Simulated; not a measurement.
# Fe4N: parallel and opposed starts, part 2 of 2

Aim: find out whether Fe4N carries moments, and which collinear order costs least.

Plane-wave spin-polarised DFT; first run at PBE; each input names its own settings.

So far, largest site moment (μB): step 2 (run 1 (ferro ++++)) 2.96; step 3 (order 2, typed as antiferro q=(1/2,1/2,1/2) +−+−+−+−) 3.10; step 4 (run 3 (antiferro q=(0,0,1/2) +−+−+−−+)) 2.96; step 5 (run 4 (antiferro ++−−)) 2.96.

## 6. Start 5: antiferro q=(0,1/2,1/2) +−+−+−+−

Level of this step: PBE; plane-wave spin-polarised DFT, collinear, PAW, self-consistent single point; PAW set soft_1.

This order needs a doubled cell of 10 atoms.

The input, input.yaml:

```yaml
crystal:
  lattice:
    - [3.673673, 0.0, 0.0]
    - [0.0, 7.347346, 0.0]
    - [0.0, 3.673673, 3.673673]
  atoms:
    - { symbol: Fe, position: [0.0, 0.0, 0.5], spin: 2.8 }
    - { symbol: Fe, position: [0.0, 0.5, 0.5], spin: -2.8 }
    - { symbol: Fe, position: [0.5, 0.25, 0.0], spin: 2.8 }
    - { symbol: Fe, position: [0.5, 0.75, 0.0], spin: -2.8 }
    - { symbol: Fe, position: [0.5, 0.75, 0.5], spin: 2.8 }
    - { symbol: Fe, position: [0.5, 0.25, 0.5], spin: -2.8 }
    - { symbol: Fe, position: [0.0, 0.0, 0.0], spin: 2.8 }
    - { symbol: Fe, position: [0.0, 0.5, 0.0], spin: -2.8 }
    - { symbol: "N", position: [0.5, 0.0, 0.5] }
    - { symbol: "N", position: [0.5, 0.5, 0.5] }
magnetization:
  spin_polarized: true
kpoints:
  mp_grid: { grid: [8, 4, 8] }
hamiltonian:
  xc: pbe
  pseudopotentials: { kind: paw, paw: { folder: soft_1 } }
scf:
  occupations: { method: fermi_dirac, width: 0.05 }
  lower_state_search: "off"
checkpoint:
  write: ground.run
  compress: false
  write_wavefunctions: false
  write_every: 100000
```

The run is started by

```console
> dft run input.yaml --threads 4 --pin off --max-ram 8192MiB --backend cpu --events-out ev --progress --plain --runs-dir out
```

Numbers of over 12 decimals in the logs are rounded to 6 here.

What it wrote:

```text
[...]
Crystal: 10 atoms, lattice volume = 99.159 Å³
Basis set: ecut = 420 eV, 1941 PW (Γ)
Bands: 97, of which v1, the nominal top of the filled ones, is band 69 counted from 1 (68 counted from 0)
Symmetry: 4 space group operations
[...]
k-points: 65 of 256 (time reversal used)
[...]
Starting moments: Σ|m| = 22.4 μB on 8 of 10 sites
[...]
Free energy (F): -36611.391080 eV
[...]
Internal energy: -36611.318869 eV  (E = F + TS)
E sigma→0 (E₀):  -36611.354974 eV
Entropy (-TS):   -0.072211 eV (-7.221 meV/atom)
Fermi energy:    18.935510 eV
[...]
[key lines of the parts left out:]
SCF converged after 35 iterations
Magnetization: 0.0000 μB (69.0000 up, 69.0000 down)
```

Elapsed: 41 s, on 4 threads of Intel Xeon Platinum 8488C (Sapphire Rapids), shared host; peak memory 0.98 GiB; 2.6 min of CPU time.

The run ends antiferromagnetic, with moments up to 2.96 μB; some typed moments fell under 0.15 μB, 46.1 meV an atom above the first run in free energy.

## 7. Start 6: antiferro q=(0,0,1/2) +−+−−+−+

This order needs a doubled cell of 10 atoms.

input.yaml, the sections that differ from step 6:

```yaml
crystal:
  lattice:
    - [3.673673, 0.0, 0.0]
    - [0.0, 3.673673, 0.0]
    - [0.0, 0.0, 7.347346]
  atoms:
    - { symbol: Fe, position: [0.0, 0.5, 0.25], spin: 2.8 }
    - { symbol: Fe, position: [0.0, 0.5, 0.75], spin: -2.8 }
    - { symbol: Fe, position: [0.5, 0.5, 0.0], spin: 2.8 }
    - { symbol: Fe, position: [0.5, 0.5, 0.5], spin: -2.8 }
    - { symbol: Fe, position: [0.5, 0.0, 0.25], spin: -2.8 }
    - { symbol: Fe, position: [0.5, 0.0, 0.75], spin: 2.8 }
    - { symbol: Fe, position: [0.0, 0.0, 0.0], spin: -2.8 }
    - { symbol: Fe, position: [0.0, 0.0, 0.5], spin: 2.8 }
    - { symbol: "N", position: [0.5, 0.5, 0.25] }
    - { symbol: "N", position: [0.5, 0.5, 0.75] }
kpoints:
  mp_grid: { grid: [8, 8, 4] }
# magnetization, hamiltonian, scf, checkpoint: as in step 6
```

What it wrote:

```text
[...]
Crystal: 10 atoms, lattice volume = 99.159 Å³
Basis set: ecut = 420 eV, 1921 PW (Γ)
Bands: 97, of which v1, the nominal top of the filled ones, is band 69 counted from 1 (68 counted from 0)
Symmetry: 8 space group operations
[...]
k-points: 45 of 256 (time reversal used)
[...]
Starting moments: Σ|m| = 22.4 μB on 8 of 10 sites
[...]
k-point 0 ↑: bands = [... 65 lower, 18.3156, 18.5491, 18.7638, 18.8009, 18.8009, 19.4844, 19.5107, 19.7098, ... 24 higher]
  k-point 1 ↑: bands = [... 65 lower, 18.3886, 18.5486, 18.7871, 18.7871, 18.9516, 19.4875, 19.5068, 19.6395, ... 24 higher]
  k-point 2 ↑: bands = [... 65 lower, 18.5129, 18.5481, 18.7773, 18.7773, 19.1944, 19.4932, 19.5002, 19.5161, ... 24 higher]
  k-point 44 ↓: bands = [... 65 lower, 18.2907, 18.3341, 18.4413, 18.9595, 19.5936, 19.6542, 19.7163, 19.7259, ... 24 higher]
[key lines of the parts left out:]
SCF converged after 74 iterations
Magnetization: 0.0000 μB (69.0000 up, 69.0000 down)
Free energy (F): -36611.771345 eV
Fermi energy:    19.000028 eV
```

Wall time 2.6 min (4 threads); peak memory 1.8 GiB; 10 min of CPU time.

The run ends antiferromagnetic, with moments up to 2.90 μB; some typed moments turned over, 8.11 meV an atom above the first run in free energy.

## 8. The states side by side

Lowest of the starts tried; no proof of the ground state; «order kept» is no where a typed moment turned over or fell under 0.15 μB. Ranking, by row:

```csv
typed order,final state,order kept,energy over the lowest (meV an atom),energy (meV a magnetic atom),largest moment (μB),net moment (μB a cell),atoms
ferro ++++,ferromagnetic,yes,0,0,2.963,7.729,5
antiferro ++--,ferromagnetic,no,0,0,2.963,-7.729,5
"antiferro q=(0,0,1/2) +-+--+-+",antiferromagnetic,no,8.111,10.14,2.896,0,10
"antiferro q=(0,0,1/2) +-+-+--+",antiferromagnetic,no,17.5,21.87,2.962,0,10
"antiferro q=(0,1/2,1/2) +-+-+-+-",antiferromagnetic,no,46.14,57.67,2.96,0,10
"antiferro q=(1/2,1/2,1/2) +-+-+-+-",antiferromagnetic,no,93.41,116.8,3.103,0,10
```

## 9. Summary of results

```
lowest state found                : ferromagnetic (typed ferro ++++)
largest site moment in that state : 2.96 μB
net moment a cell in that state   : 7.73 μB
next state                        : antiferromagnetic, 10.1 meV a magnetic atom higher
```

In words: Of the runs that finished, the ferromagnetic state from the start «ferro ++++» lies lowest, with moments up to 2.96 μB, 10 meV a magnetic atom below the next, an antiferromagnetic state. 5 of 6 starts lost or turned typed moments, so their energies belong to the state reached, not the one typed. A coupling run on the lowest state with moments reads a negative rotation (-111 meV a cell at q = (0.00, 0.00, -0.50) of its cell, a point of a coarse mesh), so another order, collinear or not, may lie lower; for orders in the ranking the self-consistent energies outweigh this reading. These are free energies at a smearing of 0.05 eV; extrapolated to zero width the step to the next state is 6.59 meV a magnetic atom.

**Limits.** Only free energies at a smearing of 0.05 eV are compared; with states at the Fermi level the differences shift at zero width. Only 5 distinct collinear end states were compared; further patterns, canted and longer-period orders are not in the ranking. The cell is a computed entry of a database, at its computed volume; whether it is the phase that this substance takes at low temperature was not checked, so the results belong to this structure alone. The program's own search for lower states was off in the run that this rests on.

[Logs and program files are shortened in this print: banners, set-up blocks, solver, clock and traceback lines can be left out without a mark of their own.]

[Logs are printed without paths, hosts, clocks, repeated set-up lines and the standing remarks that a program may print on its own settings, such as how far it seeks lower states.]

[Hosts, paths, dates, database ids (printed as entryN), source tags and the programs' standing remarks are cut or masked in the printed files.]

[Where a cell is said to come from a database of computed structures, the database is the Materials Project.]
